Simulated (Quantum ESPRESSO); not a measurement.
# NaH (Fm-3m): phonons against volume, part 3 of 8

Aim: how the vibrations of NaH shift with volume, and the expansion that follows.

Quantum ESPRESSO 7.5; DFT PBEsol, scalar-relativistic, plane waves, GBRV ultrasoft pseudopotentials.

So far. Step 2 (Probe on a coarse mesh): The start is under -1.0 GPa at this level and looks like an insulator or semiconductor on this mesh. Step 3 (Finding the static equilibrium): After the last step pw.x solved the final cell once more on a basis chosen for it, which moves the energy without moving the atoms.

### Step 4. Self-consistent run

A tight ground state at this cell gives the energy of this member; its pressure is the stress at this cutoff, which can carry an offset from the finite basis.

scf.in

```
&control
   calculation = 'scf'
   prefix = 'x'
   outdir = './tmp'
   pseudo_dir = './pseudo'
   tprnfor = .true.
   tstress = .true.
/
&system
   ibrav = 0
   nat = 2
   ntyp = 2
   ecutwfc = 45.0
   ecutrho = 270.0
   occupations = 'fixed'
   nbnd = 7
/
&electrons
   conv_thr = 1.0d-12
   mixing_beta = 0.7
   electron_maxstep = 100
/
ATOMIC_SPECIES
 Na     22.9898  Na.upf
 H       1.0080  H.upf
CELL_PARAMETERS angstrom
     0.000000000    2.397049209    2.397049209
     2.397049209    0.000000000    2.397049209
     2.397049209    2.397049209    0.000000000
ATOMIC_POSITIONS crystal
 Na     0.000000000   0.000000000   0.000000000
 H      0.500000000   0.500000000   0.500000000
K_POINTS automatic
 8 8 8 0 0 0
```

Started as:

```console
> OMP_NUM_THREADS=1 mpirun -n 8 pw.x -nk 8 -in scf.in > scf.out
```

What it wrote:

```text
[banner, memory and clock lines left out]
Program PWSCF v.7.5

     Message from routine setup:
     using ibrav=0 with symmetry is DISCOURAGED, use correct ibrav instead

     G-vector sticks info

     bravais-lattice index     =            0
     lattice parameter (alat)  =       6.4061  a.u.
     unit-cell volume          =     185.8906 (a.u.)^3
     number of atoms/cell      =            2
     number of atomic types    =            2
     number of electrons       =        10.00
     number of Kohn-Sham states=            7
     kinetic-energy cutoff     =      45.0000  Ry
     charge density cutoff     =     270.0000  Ry
     scf convergence threshold =      1.0E-12
     mixing beta               =       0.7000
     number of iterations used =            8  plain     mixing
     Exchange-correlation= SLA  PW   PSX  PSC
                           (   1   4  10   8   0   0   0)

     celldm(1)=   6.406057  celldm(2)=   0.000000  celldm(3)=   0.000000
     celldm(4)=   0.000000  celldm(5)=   0.000000  celldm(6)=   0.000000

     crystal axes: (cart. coord. in units of alat)
               a(1) = (   0.000000   0.707107   0.707107 )
               a(2) = (   0.707107   0.000000   0.707107 )
               a(3) = (   0.707107   0.707107   0.000000 )

     reciprocal axes: (cart. coord. in units 2 pi/alat)
               b(1) = ( -0.707107  0.707107  0.707107 )
               b(2) = (  0.707107 -0.707107  0.707107 )
               b(3) = (  0.707107  0.707107 -0.707107 )

     PseudoPot. # 1 for Na read from file:
     ./pseudo/Na.upf
     Pseudo is Ultrasoft, Zval =  9.0
     Using radial grid of  819 points,  5 beta functions with:
                l(1) =   0
                l(2) =   0
                l(3) =   1
                l(4) =   1
                l(5) =   2
     Q(r) pseudized with  8 coefficients,  rinner =    1.250   1.250   1.250
                                                       1.250   1.250

     PseudoPot. # 2 for H  read from file:
     ./pseudo/H.upf
     Pseudo is Ultrasoft, Zval =  1.0
     Using radial grid of  615 points,  2 beta functions with:
                l(1) =   0
                l(2) =   0
     Q(r) pseudized with  8 coefficients,  rinner =    0.700

     atomic species   valence    mass     pseudopotential
     Na                9.00    22.98980     Na( 1.00)
     H                 1.00     1.00800     H ( 1.00)

     48 Sym. Ops., with inversion, found

   Cartesian axes

     site n.     atom                  positions (alat units)
         1        Na     tau(   1) = (   0.0000000   0.0000000   0.0000000  )
         2        H      tau(   2) = (   0.7071068   0.7071068   0.7071068  )

     number of k points=    29
                       cart. coord. in units 2pi/alat
        k(    1) = (   0.0000000   0.0000000   0.0000000), wk =   0.0039062
        k(    2) = (   0.0883883   0.0883883  -0.0883883), wk =   0.0312500
        k(    3) = (   0.1767767   0.1767767  -0.1767767), wk =   0.0312500
        k(    4) = (   0.2651650   0.2651650  -0.2651650), wk =   0.0312500
        k(    5) = (  -0.3535534  -0.3535534   0.3535534), wk =   0.0156250
        k(    6) = (   0.1767767   0.0000000   0.0000000), wk =   0.0234375
        k(    7) = (   0.2651650   0.0883883  -0.0883883), wk =   0.0937500
        k(    8) = (   0.3535534   0.1767767  -0.1767767), wk =   0.0937500
        k(    9) = (  -0.2651650  -0.4419417   0.4419417), wk =   0.0937500
        k(   10) = (  -0.1767767  -0.3535534   0.3535534), wk =   0.0937500
        k(   11) = (  -0.0883883  -0.2651650   0.2651650), wk =   0.0937500
        k(   12) = (   0.0000000  -0.1767767   0.1767767), wk =   0.0468750
        k(   13) = (   0.3535534   0.0000000   0.0000000), wk =   0.0234375
        k(   14) = (   0.4419417   0.0883883  -0.0883883), wk =   0.0937500
        k(   15) = (  -0.1767767  -0.5303301   0.5303301), wk =   0.0937500
        k(   16) = (  -0.0883883  -0.4419417   0.4419417), wk =   0.0937500
[...]
k(   22) = (   0.3535534   0.1767767   0.0000000), wk =   0.0937500
        k(   23) = (  -0.2651650  -0.4419417   0.6187184), wk =   0.1875000
        k(   24) = (  -0.1767767  -0.3535534   0.5303301), wk =   0.0937500
        k(   25) = (  -0.1767767  -0.5303301   0.7071068), wk =   0.0937500
        k(   26) = (  -0.0883883  -0.4419417   0.6187184), wk =   0.1875000
        k(   27) = (   0.0000000  -0.3535534   0.5303301), wk =   0.0937500
        k(   28) = (  -0.7071068   0.1767767  -0.0000000), wk =   0.0468750
        k(   29) = (  -0.7071068   0.3535534   0.0000000), wk =   0.0234375

     Dense  grid:    13851 G-vectors     FFT dimensions: (  36,  36,  36)

     Smooth grid:     7631 G-vectors     FFT dimensions: (  27,  27,  27)

     Initial potential from superposition of free atoms

     starting charge       9.9936, renormalised to      10.0000
     Starting wfcs are    6 randomized atomic wfcs +    1 random wfcs

     per-process dynamical memory:    16.0 Mb

     Self-consistent Calculation

     iteration #  1     ecut=    45.00 Ry     beta= 0.70
     Davidson diagonalization with overlap
     ethr =  1.00E-02,  avg # of iterations =  4.4

     Threshold (ethr) on eigenvalues was too large:
     Diagonalizing with lowered threshold

     Davidson diagonalization with overlap
     ethr =  8.36E-04,  avg # of iterations =  1.0

     total energy              =     -96.33011551 Ry
     estimated scf accuracy    <       0.08310660 Ry

     iteration #  2     ecut=    45.00 Ry     beta= 0.70
     Davidson diagonalization with overlap
     ethr =  8.31E-04,  avg # of iterations =  1.9

     total energy              =     -96.34259965 Ry
     estimated scf accuracy    <       0.00153968 Ry

     iteration #  3     ecut=    45.00 Ry     beta= 0.70
     Davidson diagonalization with overlap
     ethr =  1.54E-05,  avg # of iterations =  2.9

     total energy              =     -96.34294824 Ry
     estimated scf accuracy    <       0.00007598 Ry

     iteration #  4     ecut=    45.00 Ry     beta= 0.70
     Davidson diagonalization with overlap
     ethr =  7.60E-07,  avg # of iterations =  2.9

     total energy              =     -96.34296352 Ry
     estimated scf accuracy    <       0.00000678 Ry

     iteration #  5     ecut=    45.00 Ry     beta= 0.70
     Davidson diagonalization with overlap
     ethr =  6.78E-08,  avg # of iterations =  2.0

     total energy              =     -96.34296413 Ry
     estimated scf accuracy    <       0.00000007 Ry

     iteration #  6     ecut=    45.00 Ry     beta= 0.70
     Davidson diagonalization with overlap
     ethr =  6.70E-10,  avg # of iterations =  2.3

     total energy              =     -96.34296415 Ry
     estimated scf accuracy    <          2.0E-09 Ry

     iteration #  7     ecut=    45.00 Ry     beta= 0.70
     Davidson diagonalization with overlap
     ethr =  1.97E-11,  avg # of iterations =  2.0

     total energy              =     -96.34296415 Ry
     estimated scf accuracy    <          1.6E-11 Ry

     iteration #  8     ecut=    45.00 Ry     beta= 0.70
     Davidson diagonalization with overlap
     ethr =  1.58E-13,  avg # of iterations =  2.1

     total energy              =     -96.34296415 Ry
     estimated scf accuracy    <          1.3E-12 Ry

     iteration #  9     ecut=    45.00 Ry     beta= 0.70
     Davidson diagonalization with overlap
     ethr =  1.00E-13,  avg # of iterations =  1.0

     End of self-consistent calculation

          k = 0.0000 0.0000 0.0000 (   941 PWs)   bands (ev):

   -49.1823 -21.2304 -21.2304 -21.2304  -3.0148  11.4003  16.3275

          k = 0.0884 0.0884-0.0884 (   932 PWs)   bands (ev):

   -49.1811 -21.2459 -21.2322 -21.2322  -2.7389  10.4598  13.7296

          k = 0.1768 0.1768-0.1768 (   941 PWs)   bands (ev):

   -49.1784 -21.2830 -21.2366 -21.2366  -1.9530   8.0000  12.3085

          k = 0.2652 0.2652-0.2652 (   941 PWs)   bands (ev):

   -49.1757 -21.3195 -21.2410 -21.2410  -0.8423   5.5466  11.7480

          k =-0.3536-0.3536 0.3536 (   960 PWs)   bands (ev):

   -49.1745 -21.3345 -21.2428 -21.2428  -0.1395   4.3730  11.5892

          k = 0.1768 0.0000 0.0000 (   937 PWs)   bands (ev):

   -49.1808 -21.2455 -21.2355 -21.2355  -2.6491  10.3607  14.3795

          k = 0.2652 0.0884-0.0884 (   945 PWs)   bands (ev):

   -49.1786 -21.2726 -21.2410 -21.2394  -2.0383   8.7532  11.8012

          k = 0.3536 0.1768-0.1768 (   956 PWs)   bands (ev):

   -49.1758 -21.3070 -21.2456 -21.2454  -1.0293   6.4312  10.6242

          k =-0.2652-0.4419 0.4419 (   946 PWs)   bands (ev):

   -49.1742 -21.3275 -21.2516 -21.2462  -0.0897   4.7808  10.0872

          k =-0.1768-0.3536 0.3536 (   943 PWs)   bands (ev):

   -49.1746 -21.3226 -21.2537 -21.2429  -0.3317   5.1797   9.9506

          k =-0.0884-0.2652 0.2652 (   946 PWs)   bands (ev):

   -49.1768 -21.2960 -21.2500 -21.2374  -1.3929   7.2199  10.3131

          k = 0.0000-0.1768 0.1768 (   941 PWs)   bands (ev):

   -49.1795 -21.2641 -21.2411 -21.2330  -2.2943   9.3403  11.7267

          k = 0.3536 0.0000 0.0000 (   950 PWs)   bands (ev):

   -49.1771 -21.2798 -21.2479 -21.2479  -1.6307   8.2898  12.2519

          k = 0.4419 0.0884-0.0884 (   953 PWs)   bands (ev):

   -49.1750 -21.3009 -21.2563 -21.2534  -0.8145   6.9758  10.0046

          k =-0.1768-0.5303 0.5303 (   948 PWs)   bands (ev):

   -49.1733 -21.3142 -21.2689 -21.2542   0.0983   5.6923   8.4386

          k =-0.0884-0.4419 0.4419 (   953 PWs)   bands (ev):

   -49.1731 -21.3120 -21.2787 -21.2499   0.2851   5.5565   7.6804

          k = 0.0000-0.3536 0.3536 (   959 PWs)   bands (ev):

[...]
k = 0.5303-0.0000 0.0000 (   950 PWs)   bands (ev):

[...]
k =-0.0884-0.6187 0.6187 (   959 PWs)   bands (ev):

[...]
k = 0.0000-0.5303 0.5303 (   955 PWs)   bands (ev):

[...]
k =-0.7071 0.0000 0.0000 (   950 PWs)   bands (ev):

[...]
k = 0.3536 0.1768 0.0000 (   947 PWs)   bands (ev):

   -49.1764 -21.2914 -21.2547 -21.2425  -1.3167   7.6478   9.8862

          k =-0.2652-0.4419 0.6187 (   945 PWs)   bands (ev):

   -49.1742 -21.3104 -21.2654 -21.2481  -0.3302   6.0725   8.7424

          k =-0.1768-0.3536 0.5303 (   948 PWs)   bands (ev):

   -49.1733 -21.3186 -21.2686 -21.2512   0.2536   5.1645   8.4944

          k =-0.1768-0.5303 0.7071 (   944 PWs)   bands (ev):

   -49.1733 -21.3096 -21.2683 -21.2584  -0.0405   6.2280   8.7895

          k =-0.0884-0.4419 0.6187 (   949 PWs)   bands (ev):

   -49.1724 -21.3070 -21.2831 -21.2608   0.5652   5.9397   7.3874

          k = 0.0000-0.3536 0.5303 (   944 PWs)   bands (ev):

   -49.1728 -21.3028 -21.2875 -21.2554   0.3994   6.2349   6.9915

          k =-0.7071 0.1768-0.0000 (   952 PWs)   bands (ev):

   -49.1720 -21.3147 -21.2740 -21.2667   0.6743   5.5764   8.4254

          k =-0.7071 0.3536 0.0000 (   952 PWs)   bands (ev):

   -49.1720 -21.2943 -21.2943 -21.2678   0.7707   6.6353   6.6353

     highest occupied, lowest unoccupied level (ev):     0.7707    4.3730

!    total energy              =     -96.34296415 Ry
     estimated scf accuracy    <          2.7E-13 Ry

     The total energy is the sum of the following terms:
     one-electron contribution =     -78.43111444 Ry
     hartree contribution      =      40.55725512 Ry
     xc contribution           =     -14.80527791 Ry
     ewald contribution        =     -43.66382693 Ry

     convergence has been achieved in   9 iterations

     Forces acting on atoms (cartesian axes, Ry/au):

     atom    1 type  1   force =    -0.00000000    0.00000000   -0.00000000
     atom    2 type  2   force =     0.00000000    0.00000000   -0.00000000

     Total force =     0.000000     Total SCF correction =     0.000000

     Computing stress (Cartesian axis) and pressure

          total   stress  (Ry/bohr**3)                   (kbar)     P=        0.01
   0.00000008  -0.00000000  -0.00000000            0.01       -0.00       -0.00
  -0.00000000   0.00000008  -0.00000000           -0.00        0.01       -0.00
  -0.00000000  -0.00000000   0.00000008           -0.00       -0.00        0.01

     XML data file, charge density, pseudopotentials, collected wavefunctions
```

The job ended after 3.4 s (8 MPI ranks of Intel Xeon at 2.70GHz, shared host).

This step gave:

| Quantity | Value |
| --- | --- |
| pressure | 0.001 GPa |

On a basis chosen for the relaxed cell the pressure is 0.001 GPa, small enough for phonons.

(Continued in part 4 of 8.)

[Logs are printed without paths, hosts, clocks, repeated set-up lines and the standing remarks that a program may print on its own settings, such as how far it seeks lower states.]

[Hosts, paths, dates, database ids (printed as entryN), source tags and the programs' standing remarks are cut or masked in the printed files.]

[A step with changed settings may run another functional than the one named; its input shows which.]

[Of the runs on displaced cells, only some may be shown.]
